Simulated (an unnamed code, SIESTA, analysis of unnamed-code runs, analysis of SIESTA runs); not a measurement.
# H_Br in LiBr (Fm-3m): how far do the levels depend on the basis, the k-points and the program? (SIESTA and the unnamed code), part 2 of 2

Question: at which Fermi levels does H_Br in LiBr (Fm-3m) change its charge, and how much of the answer depends on the basis, the k-points and the program? The model is a cell of 54 host atoms with 1 Br taken out and 1 H put in.

SIESTA and the unnamed code ; SIESTA numerical-orbital DFT, PBEsol, DZP basis, PseudoDojo 0.4.1 potentials converted to PSML; charged supercells in a uniform background, point-charge correction with alignment at far sites.

So far. Step 5 (Relaxing each charge state): Against the host's sites the lattice moves most at charge −1 (0.34 Å); the smallest move among the states is 0.18 Å. Step 6 (Corrections and levels): So at this level: (+1/0) at 0.42 eV (0.59 without the correction) and (0/−1) at 5.78 eV (5.61 without the correction), in a gap of 5.54 eV. (0/−1) lies outside the gap, so the charge beyond is not the lowest at any Fermi level in the gap, within the error of the correction.

## Step 7: SIESTA, PBEsol, DZP, 2×2×2

The k-points change from one point at (¼, ¼, ¼) to 2×2×2 shifted by half a step on the same structures. A defect state disperses through its periodic images, and a carrier in a host band fills it differently at other k-points; both move the energies of the states that hold these electrons.

defect.fdf reads:

```
SystemName                      Li27HBr26
SystemLabel                     defect
NumberOfSpecies                 3
NumberOfAtoms                   54
%block ChemicalSpeciesLabel
  1    3 Li
  2   35 Br
  3    1 H
%endblock ChemicalSpeciesLabel
LatticeConstant                 1.0 Ang
%block LatticeVectors
     0.001944000     8.040639000     8.040639000
     8.040639000     0.001944000     8.040639000
     8.040639000     8.040639000     0.001944000
%endblock LatticeVectors
AtomicCoordinatesFormat         Fractional
%block AtomicCoordinatesAndAtomicSpecies
     0.000357620    -0.000140222    -0.000525359  1
     0.166942080     0.166338623     0.166246071  2
[... 25 atom lines left out ...]
     0.496381009     0.499328129     0.505795100  3
     0.321243580     0.321701739     0.678391724  1
[... 3 atom lines left out ...]
     0.322082272     0.677720842     0.321034713  1
[... 1 atom line left out ...]
     0.321701422     0.679064527     0.678128678  1
[... 11 atom lines left out ...]
     0.678572596     0.321726865     0.678056468  1
[... 3 atom lines left out ...]
     0.679034807     0.678514697     0.321250987  1
[... 2 atom lines left out ...]
     0.833507937     0.833373711     0.833546251  2
%endblock AtomicCoordinatesAndAtomicSpecies
%block kgrid.MonkhorstPack
    2   0   0  0.50
    0   2   0  0.50
    0   0   2  0.50
%endblock kgrid.MonkhorstPack
XC.Functional                   GGA
XC.Authors                      PBEsol
PAO.BasisSize                   DZP
PAO.EnergyShift                 0.02 Ry
Mesh.Cutoff                     300 Ry
%block PAO.PolarizationScheme
  Li non-perturbative
%endblock PAO.PolarizationScheme
NetCharge                       1.0
Spin                            polarized
%block DM.InitSpin
    28   0.200
    29   0.200
    35   0.200
    47   0.200
    51   0.200
%endblock DM.InitSpin
Spin.Fix                        true
Spin.Total                      1.0
OccupationFunction              FD
ElectronicTemperature           0.01 eV
MaxSCFIterations                150
SCF.MustConverge                true
SCF.Mixer.Method                Pulay
SCF.Mixer.Weight                0.1
SCF.Mixer.History               10
SCF.DM.Tolerance                1.0e-4
SCF.H.Tolerance                 1.0e-3 eV
WriteForces                     true
Charge.Mulliken                 end
Diag.ParallelOverK              true
SaveRho                         true
SaveElectrostaticPotential      true
Charge.Hirshfeld                end
Charge.Voronoi                  end
```

Launch:

```
$ OMP_NUM_THREADS=1 mpirun -n 2 siesta defect.fdf > defect.out
```

On the kept structures the largest force at this level is 0.18 eV/Å, so they are not at rest here, and a relaxation would lower the states by unlike amounts.

By state, in eV; the first energy still holds the atoms taken out or put in:

| charge | moment (μB) | energy over the host, electrons at the valence top | point-charge term | potential shift at far sites | its spread | correction |
| --- | --- | --- | --- | --- | --- | --- |
| −1 | 1 | 420.406 | 0.163 | -0.011 | 0.070 | 0.173 |
| 0 | 0 | 414.722 | 0.000 | - | - | 0.000 |
| +1 | 1 | 414.055 | 0.163 | 0.008 | 0.033 | 0.170 |

Against the first level the gap goes from 5.54 to 5.54 eV, and the level that moves most, (+1/0), from 0.42 to 0.50 eV. Both gaps come from the dense mesh of the unit cell, so this step does not test the gap.

## Step 8: unnamed code, plane waves, PBEsol, k = ¼

To see what the orbital basis costs in accuracy, the cells go to a plane-wave program with the same functional and are relaxed once more there. Basis and potentials change, and the atoms may shift. The defect cells stay at one point at (¼, ¼, ¼).

input.yaml reads:

```yaml
crystal:
  lattice:
    - [0.001944, 8.040639, 8.040639]
    - [8.040639, 0.001944, 8.040639]
    - [8.040639, 8.040639, 0.001944]
  atoms:
    - { symbol: Li, position: [0.0005955207, -1.88825e-05, -0.0007921423] }
    - { symbol: Br, position: [0.1669681791, 0.166740779, 0.1670455549] }
[... 25 atom lines left out ...]
    - { symbol: H, position: [0.4949771011, 0.4990638341, 0.5060124744] }
    - { symbol: Li, position: [0.3543974722, 0.3544182467, 0.6397564764] }
[... 3 atom lines left out ...]
    - { symbol: Li, position: [0.3523374365, 0.640790724, 0.3528706076] }
[... 1 atom line left out ...]
    - { symbol: Li, position: [0.3599635729, 0.6453440979, 0.6460572734] }
[... 11 atom lines left out ...]
    - { symbol: Li, position: [0.6455376365, 0.3598610435, 0.6466885696] }
[... 3 atom lines left out ...]
    - { symbol: Li, position: [0.6497830009, 0.6497765322, 0.3569624623] }
[... 2 atom lines left out ...]
    - { symbol: Br, position: [0.8330962966, 0.8329553533, 0.8328845707] }
total_charge: -1
basis:
  ecutwfc: 420
  xc_grid: 2
hamiltonian:
  xc: pbesol
kpoints:
  mp_grid: { grid: [1, 1, 1], shift: [0.25, 0.25, 0.25] }
magnetization:
  spin_polarized: true
  initial_magnetization: 1
  spin_locking: { lock_magnetization: hard }
scf:
  occupations: { method: fermi_dirac, width: 0.01 }
  max_iter: 200
output:
  forces: true
  eigenvalues: unsolved
  write_density: true
  write_potential: true
  volumetric_format: npy
relax:
  f_tol: 0.03
  max_steps: 70
```

Launch:

```
$ dft run input.yaml --threads 2 --pin off --max-ram 3768MiB --backend cpu --events-out ev --progress --plain --runs-dir out
```

Wall time 16 min (2 threads); peak memory 2.1 GiB; 32 min of CPU time.

| charge | moment (μB) | outcome | structures computed | largest displacement of a host atom from its site (Å) | lowest empty less highest filled level (eV) | time |
| --- | --- | --- | --- | --- | --- | --- |
| 0 | 0 | converged | 11 | 0.46 | 5.25 | 4.4 min |
| −1 | 1 | converged | 16 | 0.67 | 0.77 | 16 min |
| +1 | 1 | converged | 15 | 0.25 | 1.61 | 18 min |

The new relaxations moved atoms by at most 1.40 Å, enough that the two programs may not describe the same structure in every state.

By state, in eV; the first energy still holds the atoms taken out or put in:

| charge | moment (μB) | energy over the host, electrons at the valence top | point-charge term | potential shift at far sites | its spread | correction |
| --- | --- | --- | --- | --- | --- | --- |
| −1 | 1 | 2728.21 | 0.163 | -0.226 | 0.035 | 0.388 |
| 0 | 0 | 2723.54 | 0.000 | - | - | 0.000 |
| +1 | 1 | 2723.04 | 0.163 | -0.227 | 0.033 | -0.065 |

Against the first level the gap goes from 5.54 to 5.11 eV, and the level that moves most, (0/−1), from 5.78 to 5.06 eV; the structures changed too, so the states may differ in kind.

## Step 9: Side by side

Gap and levels in eV, each above its own valence top, and the processor time of the defect runs (shared machines):

| level of method | gap | (+1/0) | (0/−1) | runs | core time |
| --- | --- | --- | --- | --- | --- |
| SIESTA, PBEsol, DZP, k = ¼ | 5.54 | 0.42 | 5.78 | relaxations | – |
| SIESTA, PBEsol, DZP, 2×2×2 | 5.54 | 0.50 | 5.86 | single points | – |
| unnamed code, plane waves, PBEsol, k = ¼ | 5.11 | 0.57 | 5.06 | relaxations | 74 min |

Values below zero or above the gap of their row lie outside the gap.

Formation energies in eV with the Fermi level at the valence top and the elements as references, each run at its own level:

| level of method | +1 | 0 | −1 |
| --- | --- | --- | --- |
| SIESTA, PBEsol, DZP, k = ¼ | 3.34 | 3.75 | 9.54 |
| SIESTA, PBEsol, DZP, 2×2×2 | 3.48 | 3.98 | 9.83 |
| unnamed code, plane waves, PBEsol, k = ¼ | 2.11 | 2.68 | 7.73 |

## Step 10: What came out

```
gap of the host (SIESTA, PBEsol)                                                        : 5.54 eV
largest difference in a level, orbitals against plane waves                             : 0.73 eV
difference in the gap, orbitals less plane waves                                        : 0.43 eV
formation energy, orbitals less plane waves                                             : 1.08 to 1.80 eV
largest shift of a level that keeps clear of the band edges, SIESTA, PBEsol, DZP, 2×2×2 : 0.08 eV
level (plus 1/0), SIESTA, PBEsol, DZP, k = ¼                                            : 0.42 eV above the valence top
level (plus 1/0), the unnamed code, plane waves, PBEsol, k = ¼                                    : 0.57 eV above the valence top
level (0/minus 1), the unnamed code, plane waves, PBEsol, k = ¼                                   : 5.06 eV above the valence top
```

**Reading.** At the level trusted most (unnamed code, plane waves, PBEsol, k = ¼) the charge changes at 0.57 eV (+1/0) and 5.06 eV (0/−1) above the valence top, in a gap of 5.11 eV. (0/−1) lies within 0.15 eV of a band edge, so whether the charge beyond is stable at all is within the error of the correction. Orbitals and plane waves agree on the levels within 0.73 eV ((0/−1) differs most) and on the gap within 0.43 eV; for the levels that is more than basis and potentials usually give: a state may differ in structure or in where its carrier sits. Formation energies differ by 1.08 to 1.80 eV, more than the levels do; unlike the levels they hold the errors of basis and potentials for the reference phases and for the atoms added or removed. Going to PBEsol, DZP, 2×2×2 moves the levels that keep clear of the band edges by at most 0.08 eV. Only the charges −1, 0 and +1 were placed; others may be stable too. With an energy shift of 0.02 Ry the orbitals are short, and the error of so confined a basis cancels only in part between crystal, metal and molecule, so SIESTA's formation energies here are rough. What this leaves open: one k-point off the zone centre stands for the whole zone; PBEsol makes the gap too small and tends to spread out bound carriers.

[Logs are printed without paths, hosts, clocks, repeated set-up lines and the standing remarks that a program may print on its own settings, such as how far it seeks lower states.]

[Hosts, paths, dates, database ids (printed as entryN), source tags and the programs' standing remarks are cut or masked in the printed files.]

[For some hosts the program warned that the k-mesh of the response run may be too coarse for force constants and the static dielectric constant; such warnings are not shown here.]

[Charge tables in the logs are Mulliken or Hirshfeld populations, whose sizes and signs can differ; where basis functions stand at a vacancy, SIESTA counts their charge against the missing atom's valence.]

[In relaxation paths of CP2K, step 0 can be the structure after the first move, since the trajectory file begins there, and the last row can be the final structure solved once more.]
